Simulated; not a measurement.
# How many bands does the GW gap of BiTeI (P3m1) need?, part 2 of 2

Wanted: a G0W0 gap for BiTeI (P3m1) that is converged in bands and cutoff, or an estimate of the limit.

G0W0 on LDA, plane waves, PAW; PAW set soft_1. Known limits of the many-body steps: not at the basis limit; no spin-orbit coupling; coarse k mesh.

So far. Step 4 (717 empty bands, screening to 200 eV): Against the run with 6×6×2 mesh, 333 empty bands, screening to 120 eV, PAW set soft_1 files, the gap moves by +0.03 eV.

## Step 5: Changing the frequency model: 6×6×2 mesh, 333 empty bands, screening to 120 eV, plasmon pole, PAW set soft_1 files

A plasmon pole stands in for the full frequency dependence of the screening; this run shows what that costs in accuracy. Bands and cutoff differ from the step before, so it is read against an earlier run that matches them.

File input.yaml:

```yaml
crystal:
  lattice:
    - [4.3391, 0.0, 0.0]
    - [-2.16955, 3.757771, 0.0]
    - [0.0, 0.0, 6.854]
  atoms:
    - { symbol: Bi, position: [0.0, 0.0, 0.921036962] }
    - { symbol: Te, position: [0.6666666667, 0.3333333333, 0.6749445751] }
    - { symbol: I, position: [0.3333333333, 0.6666666667, 0.2233184529] }
kpoints:
  mp_grid: { grid: [6, 6, 2] }
hamiltonian:
  xc: lda
  pseudopotentials: { kind: paw, paw: { folder: soft_1 }, xc_functional: pbe }
scf:
  occupations: { method: fixed }
gw:
  n_empty_bands: 333
  ecut_chi: 120
  qp_bands: [v2, c2]
  qp_kpoints: band_edges
  screening: { model: godby_needs }
```

Run with:

```sh
$ dft run input.yaml --threads 3 --pin off --max-ram 92160MiB --backend cuda --events-out ev --progress --plain --runs-dir out --devices 1 --max-vram 13GiB
```

Numbers of over 12 decimals in the logs are rounded to 6 here.

Output:

```text
GPUs: using 1 of 1 available (devices: 1).
[...]
GPU FFT provider: cuFFT
GPU libraries: cuBLAS 13.8.2, cuFFT 12.4.0, cuSOLVER 12.3.4
Crystal: 3 atoms, lattice volume = 111.757 Å³
Basis set: ecut = 420 eV, 2213 PW (Γ)
Bands: 29, of which v1, the nominal top of the filled ones, is band 24 counted from 1 (23 counted from 0)
Symmetry: 6 space group operations
[...]
k-points: 14 of 72 (time reversal used)
[...]
1    26      8.8585   -10.0693    -3.2212   -13.6141  0.7943     9.1826     9.1820  root
[...]
13    23      6.2733   -16.3692     1.5079   -14.5103  0.7791     5.9215     5.9223  root
    13    24      6.6020   -16.3530     1.1509   -14.9575  0.7845     6.3570     6.3574  root
    13    25      8.9993    -8.9079    -3.4642   -12.6878  0.7969     9.3155     9.3149  root
    13    26      9.4981    -9.1231    -3.6924   -13.1968  0.7952     9.8803     9.8793  root
[key lines of the parts left out:]
SCF converged after 8 iterations
Free energy (F): -26272.032416 eV
Fermi energy:    7.036900 eV
```

Wall time 28 s (1 × NVIDIA H100 80GB HBM3 (shared by 6 runs) with 3 threads of AMD EPYC 7R13 (Zen 3), shared host); peak memory 2 GiB.

Numbers from this step:

```yaml
bands_summed: 357
plasmon_pole_fit_frequency: 24.34 eV
rpa_eps_infinity_on_this_mesh_eigenvalues: 9.559, 13.93, 13.93
plane_waves_in_the_screening_matrix: 313
g0w0_gap_on_the_mesh: 1.564 eV
k_of_the_valence_top: 0, 0, -0.5
k_of_the_conduction_bottom: 0, 0, -0.5
starting_gap_on_the_mesh: 1.113 eV
least_direct_g0w0_gap_on_the_computed_points: 1.564 eV
```

Against the run with 6×6×2 mesh, 333 empty bands, screening to 120 eV, PAW set soft_1 files, the gap moves by −0.005 eV.

## Step 6: Changing the files: 6×6×2 mesh, 333 empty bands, screening to 120 eV, hard PAW files

Other atomic data (hard PAW) test the pseudisation: the cutoff goes from 420 to 640 eV and the valence electrons from 48 to 56, which opens shells that were frozen.

This step: G0W0 on LDA, plane waves, PAW.

input.yaml, as its differences from that of step 5:

```diff
@@ -13,3 +13,3 @@
   xc: lda
-  pseudopotentials: { kind: paw, paw: { folder: soft_1 }, xc_functional: pbe }
+  pseudopotentials: { kind: paw, source: dft }
 scf:
@@ -21,2 +21,2 @@
   qp_kpoints: band_edges
-  screening: { model: godby_needs }
+  screening: { model: contour_deformation }
```

Output:

```text
GPUs: using 1 of 1 available (devices: 1).
[...]
GPU FFT provider: cuFFT
GPU libraries: cuBLAS 13.8.2, cuFFT 12.4.0, cuSOLVER 12.3.4
Crystal: 3 atoms, lattice volume = 111.757 Å³
Basis set: ecut = 640 eV, 4115 PW (Γ)
Bands: 34, of which v1, the nominal top of the filled ones, is band 28 counted from 1 (27 counted from 0)
Symmetry: 6 space group operations
[...]
k-points: 14 of 72 (time reversal used)
[...]
1    30      9.4739   -10.0583    -3.2575   -13.5996  0.7605     9.7591     9.7577  root
[...]
13    27      6.8881   -16.3546     1.5012   -14.4929  0.7330     6.5243     6.5276  root
    13    28      7.2180   -16.3350     1.1150   -14.9365  0.7437     6.9329     6.9346  root
    13    29      9.6138    -8.8970    -3.4913   -12.6752  0.7639     9.9022     9.9007  root
    13    30     10.1130    -9.1116    -3.7414   -13.1810  0.7581    10.4434    10.4410  root
[key lines of the parts left out:]
SCF converged after 9 iterations
Free energy (F): -29948.804008 eV
Fermi energy:    7.652300 eV
```

Elapsed: 42 s, on 1 × NVIDIA H100 80GB HBM3 (shared by 6 runs) with 3 threads; peak memory 1.8 GiB.

This step gave:

```
bands summed                                 : 361
RPA ε∞ on this mesh (eigenvalues)            : 9.566, 13.94, 13.94
plane waves in the screening matrix          : 313
G0W0 gap on the mesh                         : 1.560 eV
k of the valence top                         : 0, 0, -0.5
k of the conduction bottom                   : 0, 0, -0.5
starting gap on the mesh                     : 1.112 eV
least direct G0W0 gap on the computed points : 1.560 eV
```

Against the run with 6×6×2 mesh, 333 empty bands, screening to 120 eV, PAW set soft_1 files, the gap moves by −0.009 eV.

## Step 7: Convergence and cost

Times are wall times on 1 × NVIDIA H100 80GB HBM3 (shared by 6 runs) with 3 threads of AMD EPYC 7R13 (Zen 3), shared host, good to a factor of about two.

```csv
mesh,files,frequency,bands summed,cutoff (eV),start (eV),G0W0 (eV),time,host memory (GiB)
6×6×2,PAW set soft_1,contour deformation,141,60,1.113,1.526,13 s,1.2
6×6×2,PAW set soft_1,contour deformation,357,120,1.113,1.568,30 s,1.5
6×6×2,PAW set soft_1,contour deformation,741,200,1.113,1.600,72 s,2.6
6×6×2,PAW set soft_1,plasmon pole,357,120,1.113,1.564,28 s,2.0
6×6×2,hard PAW,contour deformation,361,120,1.112,1.560,42 s,1.8
```

The parts of the quasiparticle energy at the two band edges (eV; QP = start + Σx + Σc − Vxc):

```csv
run,edge,start,Σx,Σc,Vxc,Z,QP
141 bands,valence top,7.04,-15.12,0.68,-14.65,0.76,7.25
141 bands,conduction bottom,8.15,-10.03,-2.83,-13.49,0.78,8.77
357 bands,valence top,7.04,-15.12,0.32,-14.65,0.75,6.89
357 bands,conduction bottom,8.15,-10.03,-3.15,-13.49,0.77,8.46
741 bands,valence top,7.04,-15.12,0.16,-14.65,0.75,6.73
741 bands,conduction bottom,8.15,-10.03,-3.28,-13.49,0.77,8.33
```

## Step 8: Outcome

```json
{
 "141 bands, 60 eV": "1.526 eV",
 "357 bands, 120 eV": "1.568 eV",
 "741 bands, 200 eV": "1.600 eV",
 "estimated limit in bands and cutoff": "1.63 eV",
 "mesh and start": "6×6×2, LDA"
}
```

**Reading.** A line in one over the bands through the two highest rungs gives 1.63 eV, +0.03 eV from the top rung; the pair below gives 1.60 eV, so the estimate is still climbing. The rungs stand 0.10 eV (141 bands), 0.06 eV (357 bands) and 0.03 eV (741 bands) from it. From 141 to 741 bands the gap moves by +0.07 eV while the time grows 5.4-fold. Σc changes by −0.52 eV at the valence top and −0.44 eV at the conduction bottom, so the levels themselves move more than the gap between them. The plasmon-pole model gives −0.005 eV against contour deformation, 1 % of the correction, and saved no time in this program. Hard PAW files move the gap by −0.01 eV at equal bands and cutoff, −0.001 eV of it in the start. The cheapest rung within 0.1 eV of this estimate is that with 357 bands (30 s). The 6×6×2 mesh misses a band edge: over a band path and its finer mesh (run apart) the LDA gap is 1.07 eV, so the G0W0 gap over the zone may lie about 0.04 eV below its value on the mesh. The 6×6×2 mesh is coarse for this cell (its supercell is 14 Å along the shortest edge). The RPA ε∞ on it, from the LDA start, is 9.55 and 13.93; such meshes misread the long-range screening, most where the gap is narrow. Where an edge is built on 6p states of lead, bismuth or thallium, scalar-relativistic gaps usually stand too wide, by a few tenths to over one eV. The many-body steps are scalar-relativistic: spin-orbit coupling is not in them.

[Paths, hosts, dates, memory and timing lines, banners, echoed tables and standing remarks are left out of the program output.]

[Logs are printed without paths, hosts, clocks, repeated set-up lines and the standing remarks that a program may print on its own settings, such as how far it seeks lower states.]

[Runs of the session that timed out or met a known fault of the program may be left out.]

[Cells called generated may have been cut or substituted from an entry of the Crystallography Open Database or the Materials Project.]

[Hosts, paths, dates, database ids (printed as entryN), source tags and the programs' standing remarks are cut or masked in the printed files.]
